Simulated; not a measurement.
# The substitutional impurity C_B in BP (F-43m) at charge −1

One charge state (−1) of a substitutional impurity in BP (F-43m), run in a cell of 54 host atoms with 1 B taken out and 1 C put in.

Program: an electronic-structure code. Level of theory: plane-wave PAW DFT, r2SCAN; relaxation and single points of a defect supercell at fixed charge in a uniform background. Results are calculated unless marked as measured.

## Step 1: Starting point

The cell holds 54 atoms: 26 B, 27 P and 1 C. Its edges and angles: a = 9.623 Å, b = 9.623 Å, c = 9.623 Å, α = 60.0°, β = 60.0°, γ = 60.0°. It derives from BP (space group F-43m). Nearest the centre at fractional (0.667, 0.333, 0.667): C47 at 0.00 Å, P22 at 1.96 Å, P24 at 1.96 Å, P40 at 1.96 Å, P28 at 1.96 Å, B41 at 3.21 Å, B53 at 3.21 Å, B35 at 3.21 Å. The cell carries charge −1.

As a file:

```xyz
54
Lattice="0.0000 6.8046 6.8046 6.8046 0.0000 6.8046 6.8046 6.8046 0.0000" Properties=species:S:1:pos:R:3 pbc="T T T"
B     0.0000    0.0000    0.0000
P     3.4023    3.4023    3.4023
B     2.2682    2.2682    0.0000
P     5.6705    5.6705    3.4023
B     4.5364    4.5364    0.0000
P     7.9386    7.9386    3.4023
B     2.2682    0.0000    2.2682
P     5.6705    3.4023    5.6705
B     4.5364    2.2682    2.2682
P     7.9386    5.6705    5.6705
B     6.8046    4.5364    2.2682
P    10.2068    7.9386    5.6705
B     4.5364    0.0000    4.5364
P     7.9386    3.4023    7.9386
B     6.8046    2.2682    4.5364
P    10.2068    5.6705    7.9386
B     9.0727    4.5364    4.5364
P    12.4750    7.9386    7.9386
B     0.0000    2.2682    2.2682
P     3.4023    5.6705    5.6705
B     2.2682    4.5364    2.2682
P     5.6705    7.9386    5.6705
B     4.5364    6.8046    2.2682
P     7.9386   10.2068    5.6705
B     2.2682    2.2682    4.5364
P     5.6705    5.6705    7.9386
B     4.5364    4.5364    4.5364
P     7.9386    7.9386    7.9386
B     6.8046    6.8046    4.5364
P    10.2068   10.2068    7.9386
B     4.5364    2.2682    6.8046
P     7.9386    5.6705   10.2068
B     6.8046    4.5364    6.8046
P    10.2068    7.9386   10.2068
B     9.0727    6.8046    6.8046
P    12.4750   10.2068   10.2068
B     0.0000    4.5364    4.5364
P     3.4023    7.9386    7.9386
B     2.2682    6.8046    4.5364
P     5.6705   10.2068    7.9386
B     4.5364    9.0727    4.5364
P     7.9386   12.4750    7.9386
B     2.2682    4.5364    6.8046
P     5.6705    7.9386   10.2068
B     4.5364    6.8046    6.8046
P     7.9386   10.2068   10.2068
C     6.8046    9.0727    6.8046
P    10.2068   12.4750   10.2068
B     4.5364    4.5364    9.0727
P     7.9386    7.9386   12.4750
B     6.8046    6.8046    9.0727
P    10.2068   10.2068   12.4750
B     9.0727    9.0727    9.0727
P    12.4750   12.4750   12.4750
```

The host's dielectric constants go in as inputs: 9.31 for the electrons alone, 9.42 with the ions, computed on the host (DFPT, PBEsol, on the r2SCAN cell), and a cell off the functional's own equilibrium shifts the ionic part.

The cell's shortest repeat is 9.6 Å.

## Step 2: Relaxing the atoms, r2SCAN

Each atom starts 0.05 Å or so off its site in a random direction: a symmetric start keeps its symmetry, and would miss off-centre moves and Jahn–Teller distortions. Forces are taken on a 2×2×2 shifted mesh. The cell holds 1 electron more than the neutral one, with a uniform background that keeps it neutral on the whole.

The input, qm1.relax/input.yaml:

```yaml
crystal:
  lattice:
    - [0.0, 2.26818541, 2.26818541]
    - [2.26818541, 0.0, 2.26818541]
    - [2.26818541, 2.26818541, 0.0]
  atoms:
    - { symbol: B, position: [0.0, 0.0, 0.0] }
    - { symbol: P, position: [0.75, 0.75, 0.75] }
  supercell: [3, 3, 3]
  defects: [{ substitution: { at: 46, symbol: C } }]
total_charge: -1
basis:
  ecutwfc: 500
  xc_grid: 2
hamiltonian:
  xc: r2scan
  pseudopotentials: { kind: paw, paw: { folder: soft_1 } }
kpoints:
  mp_grid: { grid: [2, 2, 2], shift: [0.5, 0.5, 0.5] }
scf:
  occupations: { method: fixed }
  max_iter: 60
output:
  forces: true
  charged_corrections: { epsilon: 9.31, static_epsilon: 9.42 }
relax:
  f_tol: 0.02
  max_steps: 80
  random_displacement: { amplitude: 0.05, seed: 2299 }
checkpoint:
  write: "../qm1.relax.run"
  compress: false
  write_wavefunctions: true
  write_every: 100000
```

Launch:

```console
$ dft run input.yaml --threads 4 --pin off --max-ram 7536MiB --backend cpu --events-out ev --progress --plain --runs-dir out
```

Numbers of over 12 decimals in the logs are rounded to 6 here.

The program printed:

```text
[... repeated set-up lines and file paths are left out, and long positions are rounded to six places ...]
Engine: dft, x86_64-unknown-linux-gnu
Pseudopotentials: kind: paw
Pseudopotential: B, paw, valence charge 3, recommended cutoff 500 eV (meta_gga), soft_1/B.paw
Pseudopotential: P, paw, valence charge 5, recommended cutoff 500 eV (meta_gga), soft_1/P.paw
Pseudopotential: C, paw, valence charge 4, recommended cutoff 500 eV (meta_gga), soft_1/C.paw
Functional definition: r2SCAN
  parameter k0 = 0.174
  parameter k1 = 0.065
  parameter a1 = 4.9479
  exchange = r2scan_x(k0 = k0, k1 = k1, a1 = a1)
  correlation = r2scan_c
Crystal: 54 atoms, lattice volume = 630.129 Å³
Basis set: ecut = 500 eV, 16049 PW (Γ), exchange–correlation on 144×144×144 points (8 copies of the dense FFT grid, shifted against one another)
Bands: 163, of which v1, the nominal top of the filled ones, is band 109 counted from 1 (108 counted from 0)
Symmetry: 1 space group operations
k-points: 4 of 8 (time reversal used)
Non-local potential: B, projectors of the file, l = 0: 2, l = 1: 2, l = 2: 1
Non-local potential: P, projectors of the file, l = 0: 2, l = 1: 2, l = 2: 1
Non-local potential: C, projectors of the file, l = 0: 2, l = 1: 2, l = 2: 1
PAW form: soft (Blöchl's): semilocal exchange-correlation on the pseudo side does not see the compensation charge
PAW frozen core: B, regenerated for the run's functional (the file was generated under x = pbe(κ = 0.804, μ = 0.219515), c = pbe(β = 0.066725))
PAW frozen core: P, regenerated for the run's functional (the file was generated under x = pbe(κ = 0.804, μ = 0.219515), c = pbe(β = 0.066725))
PAW frozen core: C, regenerated for the run's functional (the file was generated under x = pbe(κ = 0.804, μ = 0.219515), c = pbe(β = 0.066725))
PAW one-centre angular grid: B, 302 points (default); XC on 223 of its mesh's 2233 points in the sphere
PAW one-centre angular grid: P, 302 points (default); XC on 160 Gauss nodes
PAW one-centre angular grid: C, 302 points (default); XC on 219 of its mesh's 2255 points in the sphere
Initial density: superposition of atomic densities (chi_scale 0.1, normalization cell, long waves kept (reshape's long-wave potential 0.12 eV rms))
Initial wavefunctions: pseudopotential atomic-orbital guess
Functional: x = r2scan, c = r2scan; τ floored in thin density (d = 2e-4 eV/Å³)
SCF iter   1: F=—  HF=-24842.248308 eV  |F-HF|=—  |Δ(HF+E_count)|=         —  Δρ=8.63e-2  dr2=5.47e1  dr2_τ=5.80e0  ethr=3.10e-3  ⟨swp⟩=5.8  Hψ=2328  notcnv=0  defer=199
preconditioner: auto → Resta (q_TF=auto, 2.286 Å⁻¹)  ε∞=4.5  [insulator: Δε(μ)=0.030 eV  Ē_g=11.711 eV  n_scr=136 (ndim 8)  ℏωp=21.8 eV  f_vac=0.000  ε∞_Penn≈4.5]
SCF iter   2: F=—  HF=-24831.936631 eV  |F-HF|=—  |Δ(HF+E_count)|=    1.03e1  Δρ=4.25e-2  dr2=1.10e1  dr2_τ=2.54e-1  ethr=3.10e-3  ⟨swp⟩=3.0  Hψ=1167  notcnv=0  defer=198
SCF iter   3: F=—  HF=-24830.783847 eV  |F-HF|=—  |Δ(HF+E_count)|=    1.15e0  Δρ=9.18e-3  dr2=5.50e-1  dr2_τ=1.85e-2  ethr=3.10e-3  ⟨swp⟩=3.2  Hψ=864  notcnv=0  defer=194
SCF iter   4: F=—  HF=-24830.809513 eV  |F-HF|=—  |Δ(HF+E_count)|=   2.57e-2  Δρ=1.85e-3  dr2=3.03e-2  dr2_τ=2.82e-3  ethr=2.52e-4  ⟨swp⟩=3.5  Hψ=1067  notcnv=0  defer=208
SCF iter   5: F=—  HF=-24830.810332 eV  |F-HF|=—  |Δ(HF+E_count)|=   8.19e-4  Δρ=8.18e-4  dr2=4.57e-3  dr2_τ=4.08e-4  ethr=1.39e-5  ⟨swp⟩=3.8  Hψ=924  notcnv=0  defer=208
SCF iter   6: F=—  HF=-24830.810271 eV  |F-HF|=—  |Δ(HF+E_count)|=   6.02e-5  Δρ=1.56e-4  dr2=1.30e-4  dr2_τ=8.97e-6  ethr=2.10e-6  ⟨swp⟩=2.0  Hψ=1096  notcnv=0  defer=208
SCF iter   7: F=-24830.810318 eV  HF=-24830.810318 eV  |F-HF|=1.60e-7  |Δ(HF+E_count)|=   4.66e-5  Δρ=3.10e-5  dr2=5.12e-6  dr2_τ=2.34e-7  ethr=4.59e-9  ⟨swp⟩=5.0  Hψ=2498  notcnv=0
SCF 1 converged in 7 iterations: F = -24830.810318 eV  dr2 = 5.12e-6
  greatest PAW one-centre occupation: 0.766 electrons in one spin orbital (limit 2), on the P atom at site 47 (counted from 0), in its partial waves of l = 0
relax step   1: F+E_penalty+E_count = -24830.81031786 eV  Δ(F+E_penalty+E_count) = +0.000e0 eV  max|allowed force component| = 1.829e0 eV/Å  Δτ_max = 0.0000 Å  (7 SCF iters, dr2 threshold 1.00e-5 eV, accepted)
[... the SCF cycles and remarks between the steps are left out from here to the last step ...]
relax step   2: F+E_penalty+E_count = -24831.73242289 eV  Δ(F+E_penalty+E_count) = -9.221e-1 eV  max|allowed force component| = 7.349e-1 eV/Å  Δτ_max = 0.0596 Å  (5 SCF iters, dr2 threshold 1.00e-4 eV, accepted)
relax step   3: F+E_penalty+E_count = -24831.98101706 eV  Δ(F+E_penalty+E_count) = -2.486e-1 eV  max|allowed force component| = 1.335e-1 eV/Å  Δτ_max = 0.0441 Å  (4 SCF iters, dr2 threshold 3.38e-5 eV, accepted)
relax step   4: F+E_penalty+E_count = -24831.94948761 eV  Δ(F+E_penalty+E_count) = +3.153e-2 eV  max|allowed force component| = 4.863e-1 eV/Å  Δτ_max = 0.0393 Å  (6 SCF iters, dr2 threshold 1.11e-6 eV, rejected (line search))
SCF iter   1: F=—  HF=-24831.981324 eV  |F-HF|=—  |Δ(HF+E_count)|=         —  Δρ=1.35e-3  dr2=8.45e-3  dr2_τ=4.68e-3  ethr=3.56e-5  ⟨swp⟩=6.2  Hψ=1346  notcnv=0  defer=208
SCF iter   2: F=—  HF=-24831.985183 eV  |F-HF|=—  |Δ(HF+E_count)|=   3.86e-3  Δρ=7.80e-4  dr2=2.29e-3  dr2_τ=2.44e-5  ethr=3.88e-6  ⟨swp⟩=2.0  Hψ=883  notcnv=0  defer=208
SCF iter   3: F=—  HF=-24831.985309 eV  |F-HF|=—  |Δ(HF+E_count)|=   1.26e-4  Δρ=1.15e-4  dr2=1.19e-4  dr2_τ=7.83e-6  ethr=1.05e-6  ⟨swp⟩=2.0  Hψ=901  notcnv=0  defer=208
SCF iter   4: F=—  HF=-24831.985299 eV  |F-HF|=—  |Δ(HF+E_count)|=   1.00e-5  Δρ=3.40e-5  dr2=7.85e-6  dr2_τ=8.22e-7  ethr=5.44e-8  ⟨swp⟩=3.0  Hψ=905  notcnv=0  defer=208
SCF iter   5: F=—  HF=-24831.985112 eV  |F-HF|=—  |Δ(HF+E_count)|=   1.87e-4  Δρ=1.09e-5  dr2=7.21e-7  dr2_τ=5.10e-8  ethr=3.60e-9  ⟨swp⟩=2.0  Hψ=901  notcnv=0  defer=208
SCF iter   6: F=-24831.985112 eV  HF=-24831.985112 eV  |F-HF|=2.22e-9  |Δ(HF+E_count)|=   2.65e-7  Δρ=2.92e-6  dr2=6.35e-8  dr2_τ=5.13e-9  ethr=4.59e-11  ⟨swp⟩=6.0  Hψ=2232  notcnv=0
SCF 5 converged in 6 iterations: F = -24831.985112 eV  dr2 = 6.35e-8
relax step   5: F+E_penalty+E_count = -24831.98511237 eV  Δ(F+E_penalty+E_count) = -4.095e-3 eV  max|allowed force component| = 8.952e-3 eV/Å  Δτ_max = 0.0128 Å  (6 SCF iters, accepted)
NSCF: frozen V_eff on 4 k-points
the band table was solved once a step of the walk had ended and its energy, with any forces and stress, was formed, with the checks that follow a solve (3958 applications of the Hamiltonian). They found nothing against the state; [...]
iter 1 solved again at ethr=2.91e-11 eV; its pass at ethr=3.10e-3 eV (dr2=6.35e-8 eV) is discarded
SCF iter   1: F=—  HF=-24831.985112 eV  |F-HF|=—  |Δ(HF+E_count)|=         —  Δρ=2.92e-6  dr2=6.35e-8  dr2_τ=5.12e-9  ethr=2.91e-11  ⟨swp⟩=1.0  Hψ=1820  notcnv=0
SCF iter   2: F=-24831.985112 eV  HF=-24831.985112 eV  |F-HF|=8.61e-9  |Δ(HF+E_count)|=   9.01e-9  Δρ=1.59e-6  dr2=1.53e-8  dr2_τ=5.33e-10  ethr=2.91e-11  ⟨swp⟩=4.0  Hψ=1792  notcnv=0
SCF 6 converged in 2 iterations: F = -24831.985112 eV  dr2 = 1.53e-8
NSCF: frozen V_eff on 4 k-points
the band table was solved once a step of the walk had ended and its energy, with any forces and stress, was formed, with the checks that follow a solve (2515 applications of the Hamiltonian). They found nothing against the state; [...]
SCF converged after 2 iterations
Free energy (F): -24831.985112 eV
Harris-Foulkes:  -24831.985112 eV  (|F-HF|=8.61e-9)
Internal energy: -24831.985112 eV  (E = F + TS)
E sigma→0 (E₀):  -24831.985112 eV
Fermi energy:    10.780926 eV
--- Per-component energies (eV) ---
  E_band       = 515.732879
  E_kinetic    = 3306.618262
  E_local      = -1698.582269  (includes V_loc(G=0)·N_el)
  E_nonlocal   = 1065.431023
  E_hartree    = 482.486167
  E_xc         = -2763.814733
  E_vxc        = -2978.063258  (∫ρ·V_xc dr)
  E_paw        = -17453.169205  (= ΣΔE_a)
  E_vpaw       = -280.526470  (= ΣTr[D̂ρ^β])
  E_aug_tail   = 0.000009  (compensation charges beyond the density's cutoff)
  E_vtau       = 135.883255  (kinetic-family band-sum trace: ∫τ·v_τ [+ j·A + Jᵃ·Aᵃ] dr)
  E_ewald      = -7767.997352
  E_core_change = -2.957012  (= ΣΔE_core)
  E_smearing   = -0.000000  (= −TS)
  E_closure    = -0.000000  (closes the sum)
  E_deformation_potential = -16.225077  (in the stress; not in F)
  Σ components = -24831.985112   (vs F -24831.985112, Δ=0.00e0)
--- Forces (eV/Å), atoms counted from 1 ---
  atom   1  B      0.00098681     0.00141284     0.00048018
  atom   2  P      0.00237127     0.00219739     0.00024169
  [... 19 atoms left out ...]
  atom  22  P     -0.00056527    -0.00308509     0.00149000
  [... 1 atom left out ...]
  atom  24  P      0.00493748     0.00298196    -0.00437344
  atom  25  B      0.00016372    -0.00400510    -0.00181552
  [... 2 atoms left out ...]
  atom  28  P     -0.00032853     0.00199577    -0.00204094
  atom  29  B      0.00074094    -0.00034249    -0.00025806
  [... 5 atoms left out ...]
  atom  35  B     -0.00098687    -0.00090264    -0.00347555
  [... 4 atoms left out ...]
  atom  40  P      0.00034952     0.00356436     0.00513601
  atom  41  B      0.00028315    -0.00207666    -0.00044692
  [... 3 atoms left out ...]
  atom  45  B      0.00041851    -0.00006437    -0.00091000
  [... 1 atom left out ...]
  atom  47  C      0.00019560     0.00281261     0.00904908
  [... 7 atoms left out ...]
  max |Σ_I F_I| component: 5.82e-3 eV/Å
--- Charged-cell corrections in eV (Makov–Payne, q = -1.000 e, ε = 9.420) ---
  F (periodic)     = -24831.985112  (uncorrected; the corrections below are reported, never added to it)
  E_corr1          = +0.257494  (monopole, q²α_M/2εL)
  F Makov-Payne    = -24831.727618  (F + E_corr1; no measured alignment; for a localised charge, not one spread in a band: unchecked)
  no potential alignment in this run, which stands beside a crystal: run the host's input off dft write-host-input, and read the two finished runs by dft place-levels (neither reads a slab, a wire or a sheet, whose cell leaves a vacuum)
--- Band table (eV) ---
  k-point 0: bands = ["-7.2476", "-6.3088", "-5.6945", "-5.2577", [... 155 left out ...] "15.5293", "15.6410", "15.6411", "16.4864"]
  k-point 1: bands = ["-7.0735", "-6.3962", "-6.0450", "-5.7073", [... 155 left out ...] "15.6200", "15.6318", "15.6854", "15.8008"]
  [... further k-points left out ...]
--- Relaxed structure (5 steps of the walk, 4 accepted, 0 SCFs on fresh bases) ---
  F+E_penalty+E_count = -24831.98511237 eV   max|allowed force component| = 8.952e-3 eV/Å
  atoms:
    - { symbol: B, position: [0.000550, -0.001187, 3.084785282234559e-5] }
    - { symbol: P, position: [0.250840, 0.248631, 0.250284] }
    [... 19 atoms left out ...]
    - { symbol: P, position: [0.584993, 0.249781, 0.584493] }
    [... 1 atom left out ...]
    - { symbol: P, position: [0.583608, 0.248374, 0.915655] }
    - { symbol: B, position: [0.335075, 0.332616, -0.001610] }
    [... 2 atoms left out ...]
    - { symbol: P, position: [0.583570, 0.581081, 0.583002] }
    - { symbol: B, position: [0.335046, 0.333159, 0.667824] }
    [... 5 atoms left out ...]
    - { symbol: B, position: [0.335054, 0.663748, 0.667280] }
    [... 4 atoms left out ...]
    - { symbol: P, position: [0.916212, 0.248363, 0.583034] }
    - { symbol: B, position: [0.668355, -0.000166, 0.667834] }
    [... 3 atoms left out ...]
    - { symbol: B, position: [0.668342, 0.333164, 0.334519] }
    [... 1 atom left out ...]
    - { symbol: C, position: [0.667475, 0.332304, 0.667012] }
    [... 7 atoms left out ...]
```

Wall time 2.6 min (4 threads of Intel Xeon Platinum 8259CL at 2.50GHz (Skylake/Cascade Lake), shared host); peak memory 3.1 GiB.

Step by step:

```csv
step,energy less that of the first step (eV),largest force component (eV/Å)
1,0.0000,1.8292
2,-0.9221,0.7349
3,-1.1707,0.1335
4,-1.1392,0.4863
5,-1.1748,0.0090
```

Relaxation step 4 was tried and not accepted.

The atoms that moved most (Å, from the sites as typed, ahead of the random displacement, the mean shift of all atoms taken out):

```csv
atom,dx,dy,dz,length
B29,0.014,0.014,0.014,0.024
B45,0.014,0.014,0.014,0.024
B41,0.014,0.014,0.014,0.024
P22,0.013,0.014,0.013,0.023
P40,-0.006,-0.011,-0.011,0.016
P24,-0.011,-0.011,-0.006,0.016
P28,-0.011,-0.006,-0.010,0.016
B43,-0.009,-0.009,0.009,0.015
```

The largest force component ends at 0.0090 eV/Å, within the tolerance of 0.02 eV/Å. The energy fell by 1.17 eV, counted from the randomly displaced start.

Neighbours of C47 at the end:

```csv
atom,distance (Å)
P22,1.945
P24,1.954
P40,1.954
P28,1.955
B29,3.191
B41,3.191
B45,3.191
B43,3.192
B11,3.192
B53,3.192
B25,3.194
B35,3.194
B37,3.194
B5,3.195
B9,3.195
B51,3.195
```

[end of part 1 of 2]

[Logs are printed without paths, hosts, clocks, repeated set-up lines and the standing remarks that a program may print on its own settings, such as how far it seeks lower states.]

[Hosts, paths, dates, database ids (printed as entryN), source tags and the programs' standing remarks are cut or masked in the printed files.]

[A defect's name tells the site on which it was built; relaxed atoms can leave that site.]

[For some hosts the program warned that the k-mesh of the response run may be too coarse for force constants and the static dielectric constant; such warnings are not shown here.]
